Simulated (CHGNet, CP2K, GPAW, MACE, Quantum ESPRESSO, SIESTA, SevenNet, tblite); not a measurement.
# CP2K runs on MgAl2C2 (P-3m1) (90 atoms), part 2 of 2

How do the settings of CP2K change the result for MgAl2C2 (P-3m1) (90 atoms)? A plane-wave run serves as the yardstick.

Program: CP2K 2026.2; the method stands at each step. Banners, paths, timers and routine set-up lines are dropped from the logs unmarked, and long logs keep their key lines alone; longer cuts are marked.

So far. Step 2 (PBE, DZVP-UZH, 1200/50 Ry, diagonalisation): Forces lie 15 % from the reference's.

## 3. PBE, DZVP-UZH, 600/50 Ry, diagonalisation

Method: Kohn-Sham DFT, PBE, GTH-PBE pseudopotentials, Gaussian and plane waves, DZVP-MOLOPT (UZH set), diagonalisation.

File input.inp:

```
&GLOBAL
  PROJECT cell
  RUN_TYPE ENERGY_FORCE
  PRINT_LEVEL LOW
&END GLOBAL
&FORCE_EVAL
  METHOD QS
  STRESS_TENSOR ANALYTICAL
  &DFT
    BASIS_SET_FILE_NAME BASIS_MOLOPT_UZH
    POTENTIAL_FILE_NAME POTENTIAL_UZH
    &MGRID
      CUTOFF 600
      REL_CUTOFF 50
      NGRIDS 5
    &END MGRID
    &QS
      EPS_DEFAULT 1.0E-12
    &END QS
    &SCF
      SCF_GUESS ATOMIC
      EPS_SCF 5.0E-06
      MAX_SCF 200
      ADDED_MOS 44
      &DIAGONALIZATION
        ALGORITHM STANDARD
      &END DIAGONALIZATION
      &SMEAR ON
        METHOD FERMI_DIRAC
        ELECTRONIC_TEMPERATURE [K] 580
      &END SMEAR
      &MIXING
        METHOD BROYDEN_MIXING
        ALPHA 0.15
        NBROYDEN 12
      &END MIXING
      &PRINT
        &RESTART OFF
        &END RESTART
      &END PRINT
    &END SCF
    &XC
      &XC_FUNCTIONAL PBE
      &END XC_FUNCTIONAL
    &END XC
    &PRINT
      &MULLIKEN ON
      &END MULLIKEN
      &HIRSHFELD ON
        SHAPE_FUNCTION DENSITY
      &END HIRSHFELD
      &MO ON
        EIGENVALUES T
        OCCUPATION_NUMBERS T
        MO_INDEX_RANGE 205 228
        &EACH
          QS_SCF 0
        &END EACH
        ADD_LAST NUMERIC
      &END MO
    &END PRINT
  &END DFT
  &SUBSYS
    &CELL
      A 10.13100 0.00000 0.00000
      B -5.06550 8.77370 0.00000
      C 0.00000 0.00000 11.63400
    &END CELL
    &TOPOLOGY
      COORD_FILE_NAME structure.xyz
      COORD_FILE_FORMAT XYZ
    &END TOPOLOGY
    &KIND Mg
      BASIS_SET DZVP-MOLOPT-PBE-GTH-q10
      POTENTIAL GTH-PBE-q10
    &END KIND
    &KIND Al
      BASIS_SET DZVP-MOLOPT-PBE-GTH-q3
      POTENTIAL GTH-PBE-q3
    &END KIND
    &KIND C
      BASIS_SET DZVP-MOLOPT-PBE-GTH-q4
      POTENTIAL GTH-PBE-q4
    &END KIND
  &END SUBSYS
  &PRINT
    &FORCES ON
    &END FORCES
    &STRESS_TENSOR ON
    &END STRESS_TENSOR
  &END PRINT
&END FORCE_EVAL
```

File structure.xyz:

```xyz
90

Mg -5.02766 8.73115 0.01384
Al 0.05896 1.92513 2.14799
Al 1.75352 1.01994 3.69368
C -0.00957 1.89766 4.36054
C 1.61144 1.02266 1.47833
Mg 10.06540 0.05273 5.76779
Al -0.05886 1.97584 7.98372
Al 1.65844 1.00459 9.41796
C 0.00426 1.93267 10.19697
C 1.72723 0.86842 7.37526
Mg 8.44819 2.91313 11.59526
Al -1.65662 4.84256 2.06294
Al -0.01459 3.84499 3.62062
C -1.60637 4.83168 4.32494
C -0.02811 3.85385 1.54907
Mg -1.62066 2.93200 5.86621
Al -1.60546 4.88116 7.99500
Al 0.03070 3.75795 9.42447
C -1.69289 4.95275 9.97569
C -0.02011 3.88052 7.33652
[... 66 atom lines left out ...]
Al 3.37621 7.82711 8.03607
Al 5.05233 6.85437 9.47252
C 3.44667 7.85457 10.00466
C 5.10192 6.85533 7.34745
```

On the command line:

```sh
OMP_NUM_THREADS=1 mpirun -np 4 cp2k.psmp -i input.inp > output.txt
```

Numbers of over 12 decimals in the logs are rounded to 6 here.

The log of the run:

```text
CP2K| version string:                                       CP2K version 2026.2
 CP2K| Input file name                                                 input.inp
 GLOBAL| Basis set file name                                    BASIS_MOLOPT_UZH
 GLOBAL| Potential file name                                       POTENTIAL_UZH
 GLOBAL| Run type                                                   ENERGY_FORCE
 GLOBAL| Total number of message passing processes                             4
 GLOBAL| Number of threads for this process                                    1
[... lines left out ...]
                        Smear method:                                FERMI_DIRAC
[... lines left out ...]
 Number of electrons:                                                        432
[... lines left out ...]
  Step     Update method    Convergence         Total energy    Change
[... lines left out ...]
  *** SCF run converged in    15 steps ***
[... lines left out ...]
  Fermi energy:                                                 0.312610
  Total energy:                                             -1418.709401
  Total energy (extrapolated to T->0):                      -1418.709401
[... lines left out ...]
 MO| E(Fermi):            0.312610 a.u.          8.506544 eV
[... lines left out ...]
     90       C      3       4.000          4.380                        -0.380
  Total Charge                                                           -0.000
 !-----------------------------------------------------------------------------!
 ENERGY| Total FORCE_EVAL ( QS ) energy [hartree]          -1418.709493
 FORCES| Atomic forces [hartree/bohr]
 FORCES|   Atom     x               y               z               |f|
 FORCES|      1 -1.20496805E-02  3.43336706E-03 -2.67727237E-02   2.95594578E-02
 FORCES|      2 -3.23139080E-02 -8.03306125E-03 -3.77151710E-02   5.03105640E-02
 FORCES|      3 -2.39623401E-02 -4.52782022E-03  6.10972628E-02   6.57842718E-02
[...]
FORCES|     89 -2.54972434E-02 -3.46714905E-03 -1.09354026E-02   2.79591411E-02
 FORCES|     90 -9.37026403E-03 -4.08690390E-03  3.63403403E-02   3.77508273E-02
 FORCES| Sum     2.89442445E-02 -9.99608484E-03  8.84518253E-02
 FORCES| Total atomic force                                       9.36024380E-02
 STRESS| Analytical stress tensor [bar]
 STRESS|                        x                   y                   z
 STRESS|      x        5.32266087061E+04  -3.01133825133E+03  -2.50690248365E+03
 STRESS|      y       -3.01133825133E+03   5.54288240883E+04   2.25405163739E+03
 STRESS|      z       -2.50690248365E+03   2.25405163739E+03   5.71380146323E+03
 STRESS| 1/3 Trace                                             3.81230780859E+04
```

Compared with the plane-wave run:

```yaml
r_m_s_force_component: 1.446 eV/Å
r_m_s_difference_of_force_components: 367.9 meV/Å
longest_difference_of_force_vectors: 2191 meV/Å
force_difference_over_r_m_s_force: 26.36 %
slope_of_forces_against_the_reference_s: 1.002
correlation_of_force_components: 0.9672
spacing_of_highest_filled_and_lowest_empty_level: 1.763 eV
gap_difference: -0.0517 eV
pressure: 3.812 GPa
pressure_difference: 0.1553 GPa
energy_less_the_same_level_run_s: -14.53 meV/atom
r_m_s_force_difference_from_the_same_level_run: 386.3 meV/Å
```

This is a coarse setting, run to see what it loses.

Against the first run (15 %), the force difference from the reference is 26 %: the grid matters here.

The difference per atom is largest on Mg (1.2 eV/Å on average, against 0.29 on C). The forces add up to 4.8 eV/Å instead of zero, usually a sign of too coarse a grid.

## 4. The ladder

Differences are against the plane-wave reference, forces as r.m.s. over components; share is that over the reference's r.m.s. force, slope the least-squares factor from reference forces to these. Total energies of different programs have different zeros and aren't compared.

| run | Δ force, r.m.s. (meV/Å) | share (%) | slope | Δ pressure (GPa) | Δ gap (eV) | cores | CPU time | memory (GiB) |
| --- | --- | --- | --- | --- | --- | --- | --- | --- |
| reference | - | - | - | - | - | 4 | 8.9 min | 2.7 |
| CP2K PBE, DZVP-UZH, 1200/50 Ry, diagonalisation | 203 | 14.6 | 1.002 | 0.102 | -0.0414 | 2 | - | - |
| CP2K PBE, DZVP-UZH, 600/50 Ry, diagonalisation (coarse) | 368 | 26.4 | 1.002 | 0.155 | -0.0517 | 4 | - | - |

Rows marked coarse were listed beforehand as settings not expected to be converged; some can still land near the reference.

CPU time is summed over cores on a shared host, where runs went side by side, so it is rough. Memory under MPI is the largest rank's times the ranks.

Within one program, basis, potentials and functional, energies share a zero. Each run against its twin at the usual cutoff or grid and solver:

| run | twin | Δ energy (meV/atom) | Δ force, r.m.s. (meV/Å) |
| --- | --- | --- | --- |
| CP2K PBE, DZVP-UZH, 600/50 Ry, diagonalisation | DZVP-UZH, 1200/50 Ry, diagonalisation | -14.5 | 386 |

## 5. What came out

- nearest in forces: CP2K PBE, DZVP-UZH, 1200/50 Ry, diagonalisation, 15 %

**Reading.** The PBE run in local orbitals, coarse settings apart, differs by 15 % (CP2K PBE, DZVP-UZH, 1200/50 Ry, diagonalisation); basis, grid and potentials can all enter. Runs with settings chosen to be coarse differ by 26 % (CP2K PBE, DZVP-UZH, 600/50 Ry, diagonalisation), their programs' other errors included. At the same functional, gaps differ from the reference's 1.81 eV by between -0.05 and -0.04 eV. These are spacings on the run's k-points, which needn't hold the band edges. The potentials hold different valence shells: 288 electrons in the reference, 432 in CP2K with DZVP-UZH; this bears on differences. The reference's pressure holds the uncorrected Pulay stress of its 45 Ry basis, so small pressure differences, and their order, may be the reference's own error. The reference's stress is far from hydrostatic: its diagonal is 5.6, 6.0, -0.6 GPa, compression counted positive. The published positions, changed by the recipe (random displacements or longer bonds to H), lie far from the minimum at this level of theory. The reference's pressure of 3.7 GPa belongs to a cell and atoms that aren't relaxed at this level. The electronic-structure runs sample only Γ, in a cell whose shortest periodic width is 9 Å.

[Also dropped from logs without a mark: logging warnings of Python, and SIESTA's first energy breakdown and zero terms.]

[Logs are printed without paths, hosts, clocks, repeated set-up lines and the standing remarks that a program may print on its own settings, such as how far it seeks lower states.]

[Hosts, paths, dates, database ids (printed as entryN), source tags and the programs' standing remarks are cut or masked in the printed files.]

[This study's Quantum ESPRESSO runs used version 7.5.]
